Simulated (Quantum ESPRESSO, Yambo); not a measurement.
# TiS3 (P2_1/m): G0W0 in Yambo against the bands, part 2 of 2

How does the gap of TiS3 (P2_1/m) converge in the bands?

Yambo 5.3.0; LDA and many-body steps on it, plane waves. Known limits of the many-body steps: not at the basis limit; coarse k mesh.

So far. Step 4 (101 bands): Against the run before, the gap moves by +0.116 eV.

The database entry behind the starting cell differs from later determinations by our own check (axes up to 0.6 % short), so it need not match the best structure at ambient conditions.

**5. 160 bands**

Level of this step: G0W0 on LDA, plane waves, norm-conserving pseudopotentials (Yambo).

gw4.in reads:

```
HF_and_locXC
gw0
dyson
ppa
em1d
rim_cut
RandQpts= 1000000
RandGvec= 1 RL
EXXRLvcs= 76 Ry
VXCRLvcs= 304 Ry
Chimod= "HARTREE"
% BndsRnXp
 1 | 160 |
%
NGsBlkXp= 5.5 Ry
% LongDrXp
 1 | 1 | 1 |
%
% GbndRnge
 1 | 160 |
%
DysSolver= "n"
ExtendOut
PPAPntXp= 27.21138 eV
% QPkrange
 1 | 1 | 29 | 32 |
 2 | 2 | 29 | 32 |
%
```

On the command line:

```console
> OMP_NUM_THREADS=2 mpirun -n 2 yambo -F gw4.in -J gw4 -C gw4 > gw4.log
```

The program printed:

```text
 Yambo, version 5.3.0

 [02] CORE Variables Setup
 =========================

  [... cell, symmetries and grids as in the set-up ...]

  [02.05] Energies & Occupations
  ==============================

  [X] === General ===
  [X] Electronic Temperature                        :  0.000000  0.000000 [eV K]
  [X] Bosonic    Temperature                        :  0.000000  0.000000 [eV K]
  [X] Finite Temperature mode                       : no
  [X] El. density                                   :  0.41395E+24 [cm-3]
[...]
Sc/G damping                                     :  0.100000 ev
   Sc bands terminator                              : no
   Sx RL components                                 :  10911

   QP @ state[ 1 ] K range                          :  1  2
   QP @ state[ 1 ] b range                          :   29   32
   GF energies kind                                 : Slater exchange(X)+Perdew & Wang(C)
   GF WF`s kind                                     : Slater exchange(X)+Perdew & Wang(C)
   Xs energies kind                                 : Slater exchange(X)+Perdew & Wang(C)
   Xs WF`s kind                                     : Slater exchange(X)+Perdew & Wang(C)

 [11] Game Over & Game summary
```

This step gave:

```yaml
g0w0_gap_on_the_points_computed: 1.007 eV
starting_gap_on_the_mesh: 0.1365 eV
k_of_the_valence_top: 0, 0, 0
k_of_the_conduction_bottom: 0, 0, -0.5
least_direct_g0w0_gap_on_the_computed_points: 1.024 eV
```

Against the run before, the gap moves by +0.003 eV.

**6. 231 bands**

gw5.in, as its differences from gw4.in of step 5:

```diff
@@ -12,3 +12,3 @@
 % BndsRnXp
- 1 | 160 |
+ 1 | 231 |
 %
@@ -19,3 +19,3 @@
 % GbndRnge
- 1 | 160 |
+ 1 | 231 |
 %
```

On the command line:

```console
> OMP_NUM_THREADS=2 mpirun -n 2 yambo -F gw5.in -J gw5 -C gw5 > gw5.log
```

The program printed:

```text
 Yambo, version 5.3.0

 [02] CORE Variables Setup
 =========================

  [... cell, symmetries and grids as in the set-up ...]

  [02.05] Energies & Occupations
  ==============================

  [X] === General ===
  [X] Electronic Temperature                        :  0.000000  0.000000 [eV K]
  [X] Bosonic    Temperature                        :  0.000000  0.000000 [eV K]
  [X] Finite Temperature mode                       : no
  [X] El. density                                   :  0.41395E+24 [cm-3]
[...]
Sc/G damping                                     :  0.100000 ev
   Sc bands terminator                              : no
   Sx RL components                                 :  10911

   QP @ state[ 1 ] K range                          :  1  2
   QP @ state[ 1 ] b range                          :   29   32
   GF energies kind                                 : Slater exchange(X)+Perdew & Wang(C)
   GF WF`s kind                                     : Slater exchange(X)+Perdew & Wang(C)
   Xs energies kind                                 : Slater exchange(X)+Perdew & Wang(C)
   Xs WF`s kind                                     : Slater exchange(X)+Perdew & Wang(C)

 [11] Game Over & Game summary
```

Numbers from this step:

```
G0W0 gap on the points computed              : 0.9997 eV
starting gap on the mesh                     : 0.1365 eV
k of the valence top                         : 0, 0, 0
k of the conduction bottom                   : 0, 0, -0.5
least direct G0W0 gap on the computed points : 1.017 eV
```

Against the run before, the gap moves by −0.007 eV.

**7. 311 bands**

gw6.in, as its differences from gw5.in of step 6:

```diff
@@ -12,3 +12,3 @@
 % BndsRnXp
- 1 | 231 |
+ 1 | 311 |
 %
@@ -19,3 +19,3 @@
 % GbndRnge
- 1 | 231 |
+ 1 | 311 |
 %
```

On the command line:

```console
> OMP_NUM_THREADS=2 mpirun -n 2 yambo -F gw6.in -J gw6 -C gw6 > gw6.log
```

The program printed:

```text
 Yambo, version 5.3.0

 [02] CORE Variables Setup
 =========================

  [... cell, symmetries and grids as in the set-up ...]

  [02.05] Energies & Occupations
  ==============================

  [X] === General ===
  [X] Electronic Temperature                        :  0.000000  0.000000 [eV K]
  [X] Bosonic    Temperature                        :  0.000000  0.000000 [eV K]
  [X] Finite Temperature mode                       : no
  [X] El. density                                   :  0.41395E+24 [cm-3]
[...]
Sc/G damping                                     :  0.100000 ev
   Sc bands terminator                              : no
   Sx RL components                                 :  10911

   QP @ state[ 1 ] K range                          :  1  2
   QP @ state[ 1 ] b range                          :   29   32
   GF energies kind                                 : Slater exchange(X)+Perdew & Wang(C)
   GF WF`s kind                                     : Slater exchange(X)+Perdew & Wang(C)
   Xs energies kind                                 : Slater exchange(X)+Perdew & Wang(C)
   Xs WF`s kind                                     : Slater exchange(X)+Perdew & Wang(C)

 [11] Game Over & Game summary
```

This step gave:

```
G0W0 gap on the points computed              : 0.9898 eV
starting gap on the mesh                     : 0.1365 eV
k of the valence top                         : 0, 0, 0
k of the conduction bottom                   : 0, 0, -0.5
least direct G0W0 gap on the computed points : 1.007 eV
```

Against the run before, the gap moves by −0.010 eV.

**8. Side by side**

```csv
run,mesh,bands,screening cutoff (eV),DFT gap (eV),gap on the mesh (eV),direct (eV)
46 bands,4×4×2,46,74.8,0.136,0.960,0.974
65 bands,4×4×2,65,74.8,0.136,0.887,0.904
101 bands,4×4×2,101,74.8,0.136,1.003,1.020
160 bands,4×4×2,160,74.8,0.136,1.007,1.024
231 bands,4×4×2,231,74.8,0.136,1.000,1.017
311 bands,4×4×2,311,74.8,0.136,0.990,1.007
```

**9. What came out**

| Quantity | Value |
| --- | --- |
| 46 bands | 0.960 eV |
| 65 bands | 0.887 eV |
| 101 bands | 1.003 eV |
| 160 bands | 1.007 eV |
| 231 bands | 1.000 eV |
| 311 bands | 0.990 eV |
| known limits | not at the basis limit; coarse k mesh |

**Reading.** The setting moved: bands. From 46 bands to 311 bands the gap moves by +0.03 eV, not steadily: it passes through 0.89 eV. It holds to 0.03 eV from 101 bands on. Bands and screening cutoff are coupled, so a series along one setting does not show full convergence. Bands and cutoff are finite, so the gap is not at the basis limit. The miss can reach some tenths of an eV and take either sign; the mesh is an error of its own. In the G0W0 runs levels were corrected at 2 k points alone, so a gap called «on the mesh» is the least over those, and an edge elsewhere would be missed. The 4×4×2 mesh is coarse for this cell, which bears on the long-range parts of exchange and screening.

[Paths, hosts, dates, memory and timing lines, banners, echoed tables and standing remarks are left out of the program output.]

[Logs are printed without paths, hosts, clocks, repeated set-up lines and the standing remarks that a program may print on its own settings, such as how far it seeks lower states.]

[Runs of the session that timed out or met a known fault of the program may be left out.]

[Hosts, paths, dates, database ids (printed as entryN), source tags and the programs' standing remarks are cut or masked in the printed files.]

[This study's Quantum ESPRESSO runs used version 7.5.]
